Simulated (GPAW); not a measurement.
# Magnetic state of In2Ni3S2 from several starts, part 2 of 2

Does In2Ni3S2 prefer parallel or opposed moments, or none?

GPAW 26.7.0; PBE; plane waves with GPAW's PAW setups, scalar-relativistic.

So far. Step 2 (Start 1: ferro +++): After 15 cycles the seed has died away: no moment is left.

### Step 3. Start 2: antiferro q=(0,0,1/2) +-+-+-

An opposed order shows whether the pairs that it reverses prefer unlike signs.

The cell is doubled to 14 atoms to hold this order. Its mesh is chosen so that both cells sample the same points.

Contents of order2.py:

```python
import json
import numpy as np
from ase import Atoms
from ase.parallel import paropen, parprint
from gpaw import GPAW

atoms = Atoms(['In', 'In', 'In', 'In', 'Ni', 'Ni', 'Ni', 'Ni', 'Ni', 'Ni', 'S', 'S', 'S', 'S'],
    cell=[[2.68884219, 1.55240376, 4.49403451],
         [-2.68884219, 1.55240376, 4.49403451],
         [0.0, -6.20961506, 8.98806903]],
    scaled_positions=[[0.5, 0.5, 0.25],
         [0.5, 0.5, 0.75],
         [0.0, 0.0, 0.0],
         [0.0, 0.0, 0.5],
         [0.5, 0.0, 0.0],
         [0.5, 0.0, 0.5],
         [0.0, 0.5, 0.0],
         [0.0, 0.5, 0.5],
         [0.0, 0.0, 0.25],
         [0.0, 0.0, 0.75],
         [0.72308081, 0.72308081, 0.3615404],
         [0.72308081, 0.72308081, 0.8615404],
         [0.27691919, 0.27691919, 0.1384596],
         [0.27691919, 0.27691919, 0.6384596]],
    pbc=True,
    magmoms=[0.0, 0.0, 0.0, 0.0, 1.0, -1.0, 1.0, -1.0, 1.0, -1.0, 0.0, 0.0, 0.0, 0.0])
atoms.calc = GPAW(mode={'name': 'pw', 'ecut': 550},
    xc='PBE',
    kpts={'size': (8, 8, 4), 'gamma': True},
    occupations={'name': 'fermi-dirac', 'width': 0.05},
    convergence={'density': 1e-05, 'energy': 1e-05},
    maxiter=200,
    symmetry={'tolerance': 1e-4},
    txt='order2.txt')
e = atoms.get_potential_energy(force_consistent=True)
res = {'free_energy': e, 'energy_sigma0': atoms.get_potential_energy(), 'fermi_energy': atoms.calc.get_fermi_level()}
res['moments'] = atoms.get_magnetic_moments().tolist()
res['total'] = atoms.get_magnetic_moment()
parprint('site moments (muB):', np.round(res['moments'], 3))
parprint(f"total moment: {res['total']:.3f} muB")
parprint(f'free energy: {e:.6f} eV')
atoms.calc.write('order2.gpw')
with paropen('results.json', 'w') as f:
    json.dump(res, f)
```

The run is started by

```
OMP_NUM_THREADS=1 mpirun -n 4 gpaw python order2.py > order2.log
```

What it wrote:

```text
site moments (muB): [ 0. -0. -0.  0. -0.  0. -0.  0. -0.  0.  0. -0. -0.  0.]
total moment: -0.000 muB
free energy: -76.767341 eV

--- order2.txt ---
Input parameters:
  mode=PW(ecut=550),
  convergence={'density': 1e-05, 'energy': 1e-05},
  kpts=MonkhorstPack(size=(8, 8, 4), gamma=True),
  maxiter=200,
  occupations=Occupations(name='fermi-dirac', width=0.05),
  symmetry=Symmetry(tolerance=0.0001),
  xc=XC(name='PBE')

Diagonalizing LCAO Hamiltonian
Converting LCAO to pw mode

           S

           InS

           S In

         Ni    Ni
          Ni
             S
           In    Ni

            Ni
             In

Atoms  # Å, Bohr magnetons
|    | symbol |         x |         y |         z |    initial magnetic moments |
|----|--------|-----------|-----------|-----------|-----------------------------|
|  0 |     In |  0.000000 | -0.000000 |  6.741052 | ( 0.0000,  0.0000,  0.0000) |
|  1 |     In |  0.000000 | -3.104808 | 11.235086 | ( 0.0000,  0.0000,  0.0000) |
|  2 |     In |  0.000000 |  0.000000 |  0.000000 | ( 0.0000,  0.0000,  0.0000) |
|  3 |     In |  0.000000 | -3.104808 |  4.494035 | ( 0.0000,  0.0000,  0.0000) |
|  4 |     Ni |  1.344421 |  0.776202 |  2.247017 | ( 0.0000,  0.0000,  1.0000) |
|  5 |     Ni |  1.344421 | -2.328606 |  6.741052 | ( 0.0000,  0.0000, -1.0000) |
|  6 |     Ni | -1.344421 |  0.776202 |  2.247017 | ( 0.0000,  0.0000,  1.0000) |
|  7 |     Ni | -1.344421 | -2.328606 |  6.741052 | ( 0.0000,  0.0000, -1.0000) |
|  8 |     Ni |  0.000000 | -1.552404 |  2.247017 | ( 0.0000,  0.0000,  1.0000) |
|  9 |     Ni |  0.000000 | -4.657211 |  6.741052 | ( 0.0000,  0.0000, -1.0000) |
| 10 |      S |  0.000000 |  0.000000 |  9.748650 | ( 0.0000,  0.0000,  0.0000) |
| 11 |      S |  0.000000 | -3.104808 | 14.242685 | ( 0.0000,  0.0000,  0.0000) |
| 12 |      S |  0.000000 | -0.000000 |  3.733453 | ( 0.0000,  0.0000,  0.0000) |
| 13 |      S |  0.000000 | -3.104808 |  8.227488 | ( 0.0000,  0.0000,  0.0000) |

Unit cell  # Å
| periodic |         x |         y |        z |   lengths |    angles |
|----------|-----------|-----------|----------|-----------|-----------|
|      yes |  2.688842 |  1.552404 | 4.494035 |  5.462250 | 58.978345 |
|      yes | -2.688842 |  1.552404 | 4.494035 |  5.462250 | 58.978345 |
|      yes |  0.000000 | -6.209615 | 8.988069 | 10.924500 | 58.978345 |

Number of symmetries: 2

BZ-sampling:
  Number of BZ points: 256
  Number of IBZ points: 78

  Monkhorst-Pack size: [8, 8, 4]
  Monkhorst-Pack shift: [0.0625, 0.0625, 0.125]

Plane wave coefficients: 6623
Cutoff: 550.0 eV

Spin-components: 2 (collinear spins)
Bands:           108
Projectors:      80
Spin-degeneracy: 1
Datatype:        complex128

Parallelization:
  kpt:    4
  domain: 1
  band:   1

Density:
  Valence electrons: 172.0
  Components: 2
  Grid points: [30 30 60]
  Charge: 0.0  # |e|

Potential:
  Grid points: [30 30 60]

[... setups left out ...]
Reference energy: -931540.148915  # eV

eigensolver:
  PPCG
  Converge bands: occupied
  niter=2

density mixing:
  MSR1-Mixer
  Pratt-step length: 0.05
  Maximum mixing coefficient: 0.75
  Old densities: 10
  SVD Regularization: 0.005
  Good broyden scale: 1.0
  Trust region scale: 1.0
  Backstep threshold: 4.0
  History deletion threshold: 6.0
  Fourier metric: weight=20.0, sigma=0.015

occupation numbers:
  Fermi-Dirac:
    width: 0.0500  # eV

poisson solver:
  ecut: 4400.0  # eV

xc functional:
  name: PBE with 2 nearest neighbor stencil

convergence criteria:
- Maximum integral of absolute [dens]ity change: 1e-05 electrons / valence electron
- Maximum [total energy] change in last 3 cyles: 1e-05 eV / valence electron
- Maximum integral of absolute [eigenst]ate change: 4e-08 eV^2 / valence electron
maximum number of iterations: 200

SCF iterations
|iter     |      energy | eigst |  dens |  magmom |
|---------|-------------|-------|-------|---------|
|iter:   1|       0s |  -83.466632 | +0.81 |       |  +0.0000|
|iter:   2|      69s |  -79.730643 | -0.30 | -1.02 |  +0.0000|
|iter:   3|     138s |  -76.307257 | -0.48 | -1.12 |  +0.0000|
|iter:   4|     207s |  -76.526423 | -1.32 | -1.41 |  +0.0000|
|iter:   5|     275s |  -76.638322 | -1.38 | -1.52 |  -0.0000|
|iter:   6|     343s |  -76.929205 | -1.81 | -2.02 |  +0.0000|
|iter:   7|     412s |  -76.746268 | -2.04 | -1.93 |  +0.0000|
|iter:   8|     480s |  -76.736536 | -2.72 | -2.25 |  +0.0000|
|iter:   9|     549s |  -76.740577 | -3.37 | -2.58 |  -0.0000|
|iter:  10|     617s |  -76.740586 | -3.91 | -2.90 |  +0.0000|
|iter:  11|     686s |  -76.740732c| -4.46 | -3.34 |  -0.0000|
|iter:  12|     754s |  -76.740746c| -5.05 | -3.65 |  +0.0000|
|iter:  13|     824s |  -76.740763c| -5.55 | -3.98 |  -0.0000|
|iter:  14|     893s |  -76.740770c| -6.05 | -4.28 |  +0.0000|
|iter:  15|     963s |  -76.740763c| -6.22 | -4.00 |  -0.0000|
|iter:  16|    1031s |  -76.740764c| -6.82 | -4.67 |  +0.0000|
|iter:  17|    1101s |  -76.740764c| -7.32 | -4.99 |  -0.0000|
|iter:  18|    1170s |  -76.740763c| -7.64c| -4.80 |  -0.0000|
|iter:  19|    1202s |  -76.740763c| -7.63c| -5.20c|  -0.0000|

Converged in 19 steps
Energy contributions relative to reference atoms: (reference = -931540.148915)

Energy contributions:
  Kinetic:         131.191401
  Coulomb:        -106.680300
  Zero:              1.264476
  External:          0.000000
  Xc:             -102.489763
  Entropy:          -0.053155
  Spinorbit:         0.000000
  ----------------------------
  Free energy:     -76.767341
  Extrapolated:    -76.740763

dipole moment: (-0.000000, 0.000043, -199.772256)  # |e|*Ang

Total magnetic moment: (0.000000, 0.000000, -0.000001)

Local magnetic moments
|        x |        y |         z |
|----------|----------|-----------|
| 0.000000 | 0.000000 |  0.000003 |  # In   0
| 0.000000 | 0.000000 | -0.000003 |  # In   1
| 0.000000 | 0.000000 | -0.000005 |  # In   2
| 0.000000 | 0.000000 |  0.000005 |  # In   3
| 0.000000 | 0.000000 | -0.000009 |  # Ni   4
| 0.000000 | 0.000000 |  0.000009 |  # Ni   5
| 0.000000 | 0.000000 | -0.000009 |  # Ni   6
| 0.000000 | 0.000000 |  0.000009 |  # Ni   7
| 0.000000 | 0.000000 | -0.000040 |  # Ni   8
| 0.000000 | 0.000000 |  0.000040 |  # Ni   9
| 0.000000 | 0.000000 |  0.000011 |  # S   10
| 0.000000 | 0.000000 | -0.000011 |  # S   11
| 0.000000 | 0.000000 | -0.000039 |  # S   12
| 0.000000 | 0.000000 |  0.000038 |  # S   13

Fermi level: 8.269
Eigenvalues  # (at kpt = [0.000, 0.000, 0.000])
| band index |      eig [eV] | occ [0-1] |      eig [eV] | occ [0-1] |
|------------|---------------|-----------|---------------|-----------|
|          0 |       -55.928 |     1.000 |       -55.928 |     1.000 |
|        ... |               |           |               |           |
|         80 |         6.964 |     1.000 |         6.964 |     1.000 |
|         81 |         6.964 |     1.000 |         6.964 |     1.000 |
|         82 |         7.008 |     1.000 |         7.008 |     1.000 |
|         83 |         7.567 |     1.000 |         7.567 |     1.000 |
|         84 |         7.992 |     0.996 |         7.992 |     0.996 |
|         85 |         7.992 |     0.996 |         7.992 |     0.996 |
|         86 |         8.002 |     0.995 |         8.002 |     0.995 |
|         87 |         8.047 |     0.988 |         8.047 |     0.988 |
|         88 |         8.826 |     0.000 |         8.826 |     0.000 |
|         89 |         8.875 |     0.000 |         8.875 |     0.000 |
|         90 |         9.136 |     0.000 |         9.136 |     0.000 |
|         91 |         9.165 |     0.000 |         9.165 |     0.000 |
|         92 |        10.176 |     0.000 |        10.176 |     0.000 |
|         93 |        11.008 |     0.000 |        11.008 |     0.000 |
|         94 |        11.321 |     0.000 |        11.321 |     0.000 |
|         95 |        12.105 |     0.000 |        12.105 |     0.000 |
|        ... |               |           |               |           |
|        107 |        17.078 |     0.000 |        17.078 |     0.000 |

No gap
No difference between direct/indirect transitions
```

Run time: 22 min. Hardware: 4 MPI ranks of Arm Neoverse V1, shared host; peak memory 3.3 GiB.

The spin moment in the augmentation sphere vanishes on all atoms.

This step gave:

- final state: non-magnetic

It ends in the same state without moments as the first start; the 6.7e-4 meV between them is numerical noise.

### Step 4. Order 3, typed as no spin polarisation

This run holds no moments, which gives a state to set the others against.

Contents of nospin.py:

```python
import json
import numpy as np
from ase import Atoms
from ase.parallel import paropen, parprint
from gpaw import GPAW

atoms = Atoms(['In', 'In', 'Ni', 'Ni', 'Ni', 'S', 'S'],
    cell=[[2.68884219, 1.55240376, 4.49403451],
         [-2.68884219, 1.55240376, 4.49403451],
         [0.0, -3.10480753, 4.49403451]],
    scaled_positions=[[0.5, 0.5, 0.5],
         [0.0, 0.0, 0.0],
         [0.5, 0.0, 0.0],
         [0.0, 0.5, 0.0],
         [0.0, 0.0, 0.5],
         [0.72308081, 0.72308081, 0.72308081],
         [0.27691919, 0.27691919, 0.27691919]],
    pbc=True)
atoms.calc = GPAW(mode={'name': 'pw', 'ecut': 550},
    xc='PBE',
    kpts={'size': (8, 8, 8), 'gamma': True},
    occupations={'name': 'fermi-dirac', 'width': 0.05},
    convergence={'density': 1e-05, 'energy': 1e-05},
    maxiter=200,
    symmetry={'tolerance': 1e-4},
    txt='nospin.txt')
e = atoms.get_potential_energy(force_consistent=True)
res = {'free_energy': e, 'energy_sigma0': atoms.get_potential_energy(), 'fermi_energy': atoms.calc.get_fermi_level()}
parprint(f'free energy: {e:.6f} eV')
atoms.calc.write('nospin.gpw')
with paropen('results.json', 'w') as f:
    json.dump(res, f)
```

The run is started by

```
OMP_NUM_THREADS=1 mpirun -n 4 gpaw python nospin.py > nospin.log
```

What it wrote:

```text
free energy: -38.383672 eV

--- nospin.txt ---
Input parameters:
  mode=PW(ecut=550),
  convergence={'density': 1e-05, 'energy': 1e-05},
  kpts=MonkhorstPack(size=(8, 8, 8), gamma=True),
  maxiter=200,
  occupations=Occupations(name='fermi-dirac', width=0.05),
  symmetry=Symmetry(tolerance=0.0001),
  xc=XC(name='PBE')

Diagonalizing LCAO Hamiltonian
Converting LCAO to pw mode

           S

           In

           S
[...]
|        ... |               |           |
|         37 |         6.610 |     2.000 |
|         38 |         6.610 |     2.000 |
|         39 |         6.713 |     2.000 |
|         40 |         6.964 |     2.000 |
[...]
|         50 |        13.091 |     0.000 |
|         51 |        13.482 |     0.000 |
|         52 |        17.078 |     0.000 |
|        ... |               |           |
|         55 |        19.649 |     0.000 |

No gap
No difference between direct/indirect transitions

[key lines of the parts left out:]
Free energy:     -38.383672
Converged in 13 steps
dipole moment: (-0.000000, 0.000000, -99.886255)  # |e|*Ang
Fermi level: 8.269
```

The job ended after 88 s (4 MPI ranks; peak memory 1.1 GiB).

Read from the output:

```yaml
final_state: non-magnetic (no spin polarisation)
```

It ends in the same state without moments as the first start; the 9.9e-7 meV between them is numerical noise.

### Step 5. Energies of the orders

These are free energies at a smearing of 0.05 eV, so its entropy term is in the differences. They are divided by the number of seeded atoms, so that cells of unlike size compare. Wavevectors q in the names are fractions of the reciprocal vectors of the first run's cell.

Orders:

```csv
start,final state,typed order kept,energy over the lowest (meV a seeded atom),largest site moment (μB),net moment (μB a primitive cell),mesh matched,CPU time (s)
ferro +++,non-magnetic,no,0,0,0,yes,818.1
"antiferro q=(0,0,1/2) +-+-+-",non-magnetic,no,6.68e-4,0,0,yes,5242
no spin polarisation,non-magnetic,-,0,0,0,yes,352.8
```

### Step 6. Results

```json
{
 "lowest state found": "non-magnetic (typed ferro +++)",
 "largest site moment": "0 μB"
}
```

**Reading.** The lowest state carries no moment above 0.15 μB, and no start kept one. This is the lowest of 3 finished starts, no proof of the ground state.

[Logs and program files are shortened in this print: banners, set-up blocks, solver, clock and traceback lines can be left out without a mark of their own.]

[Logs are printed without paths, hosts, clocks, repeated set-up lines and the standing remarks that a program may print on its own settings, such as how far it seeks lower states.]

[Hosts, paths, dates, database ids (printed as entryN), source tags and the programs' standing remarks are cut or masked in the printed files.]

[Where a cell is said to come from a database of computed structures, the database is the Materials Project.]
